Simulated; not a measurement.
# V_S in Li2S (Fm-3m): charge-transition levels and formation energies

Wanted: the transition levels of a vacancy in Li2S (Fm-3m), from a cell of 192 host atoms with 1 S taken out.

Main program and level: unnamed code; place-levels on PBEsol runs: charge-transition levels and formation energies with image-charge correction and potential alignment at the atomic sites.

In doubt: the hybrid run may have settled on a false gap or state (in some of the runs), so the values of those runs are not to be relied on; a hybrid run on one k-point (in some of the runs), which bears on gaps, levels and energies.

## 1. Starting point

The cell holds 191 atoms: 128 Li and 63 S. Its edges and angles: a = 15.994 Å, b = 15.994 Å, c = 15.994 Å, α = 60.0°, β = 60.0°, γ = 60.0°. It derives from Li2S (space group Fm-3m). Nearest the centre at fractional (0.500, 0.500, 0.500): Li64 at 2.45 Å, Li128 at 2.45 Å, Li125 at 2.45 Å, Li67 at 2.45 Å, Li76 at 2.45 Å, Li112 at 2.45 Å, Li80 at 2.45 Å, Li116 at 2.45 Å.

Known beforehand: the electronic dielectric constant, 3.96, and the static one, 7.46, computed on the host (DFPT, PBEsol).

The cell's shortest repeat is 16.0 Å.

## 2. What was run first

Levels follow from differences of total energies between charge states, each relaxed by itself.

Random displacements of about 0.05 Å break the site symmetry at the start, so that the relaxation can reach a distorted minimum if there is one. Forces are taken at the zone centre alone. The cell holds 1 electron more than the neutral one, with a uniform background that keeps it neutral on the whole. The electron count is odd, so at least one spin is unpaired; this run locks the moment at 1 μB.

One state's input; the others differ in charge, spin, start and seed, and in occupations where the table says so.

qm1_M1.relax/input.yaml

```yaml
crystal:
  lattice:
    - [0.0, 2.82744091, 2.82744091]
    - [2.82744091, 0.0, 2.82744091]
    - [2.82744091, 2.82744091, 0.0]
  atoms:
    - { symbol: Li, position: [0.75, 0.75, 0.75] }
    - { symbol: Li, position: [0.25, 0.25, 0.25] }
    - { symbol: S, position: [0.0, 0.0, 0.0] }
  supercell: [4, 4, 4]
  defects: [{ vacancy: 128 }]
total_charge: -1
basis:
  ecutwfc: 420
  xc_grid: 2
hamiltonian:
  xc: pbesol
kpoints:
  mp_grid: { grid: [1, 1, 1] }
magnetization:
  spin_polarized: true
  initial_magnetization: 1
  spin_locking: { lock_magnetization: hard }
scf:
  occupations: { method: fixed }
  max_iter: 100
output:
  forces: true
  charged_corrections:
    epsilon: 3.96
    static_epsilon: 7.46
    defect_position: [0.5, 0.5, 0.5]
relax:
  f_tol: 0.02
  max_steps: 60
  random_displacement: { amplitude: 0.05, seed: 4417 }
checkpoint:
  write: "../qm1_M1.relax.run"
  compress: false
  write_wavefunctions: true
  write_every: 100000
```

The run is started by

```console
dft run input.yaml --threads 32 --pin off --max-ram 131891MiB --backend cuda --events-out ev --progress --plain --runs-dir out
```

The run of this state that the levels use, under PBEsol:

qm1_M1.semi/input.yaml

```yaml
crystal:
  checkpoint: "../qm1_M1.relax.run"
  host: checkpoint
total_charge: -1
basis:
  ecutwfc: 420
  xc_grid: 2
hamiltonian:
  xc: pbesol
kpoints:
  mp_grid: { grid: [1, 1, 1] }
magnetization:
  spin_polarized: true
  initial_magnetization: 1
  spin_locking: { lock_magnetization: hard }
scf:
  occupations: { method: fermi_dirac, width: 0.01 }
  max_iter: 100
output:
  forces: true
  charged_corrections:
    epsilon: 3.96
    static_epsilon: 7.46
    defect_position: [0.5, 0.5, 0.5]
  eigenvalues: true
  eigenstates: { localisation: true }
  efg: {}
checkpoint:
  read: "../qm1_M1.relax.run"
  write: "../qm1_M1.semi.run"
  compress: false
  write_wavefunctions: false
  write_every: 100000
```

Relaxations under PBEsol at the zone centre alone; times on 1 × NVIDIA GB200 with 32 threads of Arm Neoverse V2, shared host:

```tsv
charge	moment (μB)	occupations	outcome	steps	largest displacement against the far atoms (Å)	time
−1	1	fixed	converged	6	0.02	8.6 s
0	0	fixed	converged	4	0.02	4.9 s
+1	1	fixed	converged	4	0.19	5.9 s
+2	0	fixed	not converged	-	-	4.2 s
+2	0	fermi-dirac	converged	5	0.44	6.5 s
```

Single points under PBEsol at the zone centre alone; times on 1 × NVIDIA GB200 with 32 threads of Arm Neoverse V2, shared host:

```tsv
charge	moment (μB)	occupations	outcome	time
−1	1	fermi-dirac	converged	6.8 s
0	0	fermi-dirac	converged	3.2 s
+1	1	fermi-dirac	converged	6.5 s
+2	0	fermi-dirac	converged	2.4 s
```

Relaxations under HSE06 form with 0.3 exact exchange at the zone centre alone; times on 1 × NVIDIA GB200 with 32 threads of Arm Neoverse V2, shared host:

```tsv
charge	moment (μB)	occupations	outcome	steps	largest displacement against the far atoms (Å)	time
−1	1	fixed	converged	1	0.02	19 s
0	0	fixed	converged	1	0.02	11 s
+1	1	fixed	converged	1	0.19	18 s
+2	0	fermi-dirac	converged	2	0.45	19 s
```

Distances (Å) from the ideal centre to the nearest atoms after relaxation with HSE06 form with 0.3 exact exchange:

```tsv
charge	moment (μB)	1.	2.	3.	4.	5.	6.
−1	1	Li 2.46	Li 2.46	Li 2.46	Li 2.46	Li 2.47	Li 2.47
0	0	Li 2.46	Li 2.46	Li 2.46	Li 2.47	Li 2.47	Li 2.47
+1	1	Li 2.63	Li 2.63	Li 2.63	Li 2.63	Li 2.64	Li 2.64
+2	0	Li 2.90	Li 2.90	Li 2.90	Li 2.90	Li 2.90	Li 2.90
```

## 3. Placing the levels, PBEsol

A charged cell interacts with its images and the background, and its potential has another zero than the host's. place-levels removes the first by a point-charge model, screened by the static dielectric constant since the ions have relaxed around the charge, and the second by comparing potentials at atoms far from the defect.

The host is a run of the defect-free crystal in the same cutoffs, grids and k-points, so that basis and sampling errors cancel in part in the differences. The host is run in a cell of 3 atoms on a matching mesh. Its band edges are searched through the zone by a band path, so the gap is smaller than, or equal to, that on the mesh. Chemical potentials are energies per atom of S (S12 rings, Pnnm, not the stable S8 form), run with the same functional and cutoff.

levels.semi.yaml

```yaml
host:
  run: host.semi.run
states: [qm1_M1.semi.run, q0.semi.run, qp1_M1.semi.run, qp2.semi.run]
geometry_from:
  qm1_M1.semi.run: qm1_M1.relax.run
  q0.semi.run: q0.relax.run
  qp1_M1.semi.run: qp1_M1.relax.run
  qp2.semi.run: qp2.relax_smeared.run
chemical_potentials:
  S:
    energy: -884.879081
    dataset: "<sha256 of the dataset>"
```

The run is started by

```console
dft place-levels levels.semi.yaml -- --threads 32 --pin off --max-ram 131891MiB
```

Numbers of over 12 decimals in the logs are rounded to 6 here.

What it wrote:

```text
[... repeated set-up lines and file paths are left out, and long positions are rounded to six places ...]
(+2/+1) 1.167 eV above the valence edge, 2.032 eV under the conduction edge
(+1/0) 1.920 eV above the valence edge, 1.279 eV under the conduction edge
(0/-1) 3.244 eV above the valence edge (+3.308 eV without the band-filling correction), in the conduction band
formation energy of charge +2: +1.486 eV with the Fermi level at the valence edge
formation energy of charge +1: +2.653 eV with the Fermi level at the valence edge
formation energy of charge 0: +4.573 eV with the Fermi level at the valence edge
formation energy of charge -1: +7.816 eV with the Fermi level at the valence edge
  edges by pbesol, gap 3.199 eV; the host is sampled to repeats of 15.99 Å
  the defect's cells are sampled to repeats of 15.99 Å, like sampling
  charge +2: -81995.4703 eV with its correction of +0.626 eV, at epsilon 7.46, aligned at sites: -0.0783 eV, mean over 61 atomic sites at or beyond 8.00 Å from the defect at [0.5000, 0.5000, 0.5000], with +0.000000 for the charge's moments and without [...]
  charge +1: -81991.8517 eV with its correction of +0.122 eV, at epsilon 7.46, aligned at sites: -0.0734 eV, mean over 61 atomic sites at or beyond 8.00 Å from the defect at [0.5000, 0.5000, 0.5000], with +0.000000 for the charge's moments and without [...]
  charge 0: +0.000 eV for its dipole among its images, +0.000 omitted
  charge -1: -81981.7195 eV with its correction of +0.206 eV, at epsilon 7.46, aligned at sites: -0.0105 eV, mean over 61 atomic sites at or beyond 8.00 Å from the defect at [0.5000, 0.5000, 0.5000], with +0.000000 for the charge's moments and without [...]
  states[0] (qm1_M1.semi.run): levels filled in part (TS 0.003 eV): its energy is of no whole electron's
  of states[3] (qp2.semi.run): how wide its charge is, is not read beside other atoms or cores, and a band state would take no correction. [...]
  of states[2] (qp1_M1.semi.run): how wide its charge is, is not read beside other atoms or cores, and a band state would take no correction. [...]
  of states[1] (q0.semi.run): its only k-point is the zone centre, where a defect's energies can be off by tenths of an eV or more: see "From the zone centre to a mesh" in the quickstart
  of states[0] (qm1_M1.semi.run): how wide its charge is, is not read beside other atoms or cores, and a band state would take no correction. [...]
```

Elapsed: 0.54 s, on 32 threads of Arm Neoverse V2, shared host.

Levels between the charges placed, in eV above the valence top:

```tsv
	gap (eV)	(+2/+1)	(+1/0)	(0/−1)
PBEsol	3.20	1.17	1.92	3.24
```

Corrections by state:

```tsv
charge	moment (μB)	image terms and alignment (eV)	band filling (eV)	ε used	over the lowest of its charge, as the program ranks them, band filling apart (eV)
+2	0.0	0.626	-	7.46	0.000
+1	1.0	0.122	-	7.46	0.000
0	0.0	0.000	-	-	0.000
−1	1.0	0.206	-0.064	7.46	0.000
```

From the program's caveats on the states, each cut to its opening words:

- charge +2, +1 (1 μB), −1 (1 μB): how wide its charge is, is not read beside other atoms or cores, and a band state would take no correction
- charge +2, +1 (1 μB), 0, −1 (1 μB): its only k-point is the zone centre, where a defect's energies can be off by tenths of an eV or more
- charge +1 (1 μB), −1 (1 μB): flagged: stability check not made
- charge −1 (1 μB): a band-filling correction moves a carrier to the host's band edge, which changes its energy by -0.064 eV

The host's formation energy from the elements is -1.360 eV per atom; it sets how far the chemical potentials can move.

Limit set by the element alone; other compounds of these elements are not counted. Chemical potentials from the elements' reference states: Li 0.00 eV, S -4.08 eV. Formation energy by charge state (Li-rich; gap 3.20 eV):

```tsv
charge	at valence top (eV)	at conduction bottom (eV)	correction included (eV)
+2	-2.59	3.80	0.63
+1	-1.43	1.77	0.12
0	0.49	0.49	0.00
−1	3.74	0.54	0.14
```

```csv
Fermi level (eV),lowest formation energy (eV)
0.00,-2.59
0.29,-2.01
0.58,-1.43
0.87,-0.85
1.16,-0.27
1.45,0.03
1.75,0.32
2.04,0.49
2.33,0.49
2.62,0.49
2.91,0.49
3.20,0.49
```

Limit set by the element alone; other compounds of these elements are not counted. Chemical potentials from the elements' reference states: S 0.00 eV, Li -2.04 eV. Formation energies (S-rich), with the Fermi level at the valence top and at the conduction bottom (gap 3.20 eV):

```tsv
charge	at valence top (eV)	at conduction bottom (eV)	correction included (eV)
+2	1.49	7.88	0.63
+1	2.65	5.85	0.12
0	4.57	4.57	0.00
−1	7.82	4.62	0.14
```

| Fermi level (eV) | lowest formation energy (eV) |
| --- | --- |
| 0.00 | 1.49 |
| 0.29 | 2.07 |
| 0.58 | 2.65 |
| 0.87 | 3.23 |
| 1.16 | 3.81 |
| 1.45 | 4.11 |
| 1.75 | 4.40 |
| 2.04 | 4.57 |
| 2.33 | 4.57 |
| 2.62 | 4.57 |
| 2.91 | 4.57 |
| 3.20 | 4.57 |

## 4. Placing the levels, HSE06 form with 0.3 exact exchange

Exact exchange opens the gap and lessens the self-interaction that spreads bound carriers; this run is a single point that starts from the saved hybrid relaxation.

qm1_M1.hyb/input.yaml, as its differences from qm1_M1.semi/input.yaml of step 2:

```diff
@@ -1,3 +1,3 @@
 crystal:
-  checkpoint: "../qm1_M1.relax.run"
+  checkpoint: "../qm1_M1.hrelax.run"
   host: checkpoint
@@ -8,3 +8,3 @@
 hamiltonian:
-  xc: pbesol
+  xc: { preset: hse06, exx: 0.3 }
 kpoints:
@@ -28,4 +28,4 @@
 checkpoint:
-  read: "../qm1_M1.relax.run"
-  write: "../qm1_M1.semi.run"
+  read: "../qm1_M1.hrelax.run"
+  write: "../qm1_M1.hyb.run"
   compress: false
```

Elapsed: 34 s, on 1 × NVIDIA GB200 with 32 threads; peak memory 4.2 GiB.

levels.hyb.yaml

```yaml
host:
  run: host.hyb.run
states: [qm1_M1.hyb.run, q0.hyb.run, qp1_M1.hyb.run, qp2.hyb.run]
geometry_from:
  qm1_M1.hyb.run: qm1_M1.hrelax.run
  q0.hyb.run: q0.hrelax.run
  qp1_M1.hyb.run: qp1_M1.hrelax.run
  qp2.hyb.run: qp2.hrelax.run
```

The run is started by

```console
dft place-levels levels.hyb.yaml -- --threads 32 --pin off --max-ram 131891MiB
```

What it wrote:

```text
Error: host: the host and the defect's cells were not made alike: the functional
```

The job ended after 0.38 s (32 threads).

The input was rejected at the start.

The program's message: “Error: host: the host and the defect's cells were not made alike: the functional”

## 5. Outcome

| Quantity | Value |
| --- | --- |
| gap of the host | 3.20 eV (PBEsol) |
| level (plus 2/plus 1) | 1.17 eV above the valence top |
| level (plus 1/0) | 1.92 eV above the valence top |
| level (0/minus 1) | 3.24 eV above the valence top, past the conduction bottom (3.31 eV above the valence top without the band-filling term) |
| lowest of the charges placed, just above the valence top (0.02 eV) | +2 |
| lowest of the charges placed, just below the conduction bottom (0.02 eV) | 0 |
| lowest formation energy at mid-gap of the charges run, Li-rich | 0.17 eV |
| lowest formation energy at mid-gap of the charges run, S-rich | 4.25 eV |

In words: Of the charges placed (−1, 0, +1 and +2), the lowest changes at 1.17 eV (+2/+1) and 1.92 eV (+1/0) above the valence top, in a gap of 3.20 eV. Charges above +2 were not placed, so these runs say nothing of levels that involve them. States placed: +2 at 0 μB; +1 at 1 μB; 0 at 0 μB; −1 at 1 μB. Other spin states or structures, where not listed, weren't placed. The program finds carriers beyond a band edge of the host and adds a band-filling term at charge −1 (-0.06 eV); steps to such a charge show no bound level, and a defect level inside a band would be read the same way. Limits: PBEsol makes the gap too small and tends to spread out bound carriers.

[Logs are printed without paths, hosts, clocks, repeated set-up lines and the standing remarks that a program may print on its own settings, such as how far it seeks lower states.]

[Hosts, paths, dates, database ids (printed as entryN), source tags and the programs' standing remarks are cut or masked in the printed files.]

[Where a table of states has a column of steps, it counts the stored structures, which are thinned; the runs took as many ionic steps or more.]

[A defect's name tells the site on which it was built; relaxed atoms can leave that site.]

[For some hosts the program warned that the k-mesh of the response run may be too coarse for force constants and the static dielectric constant; such warnings are not shown here.]
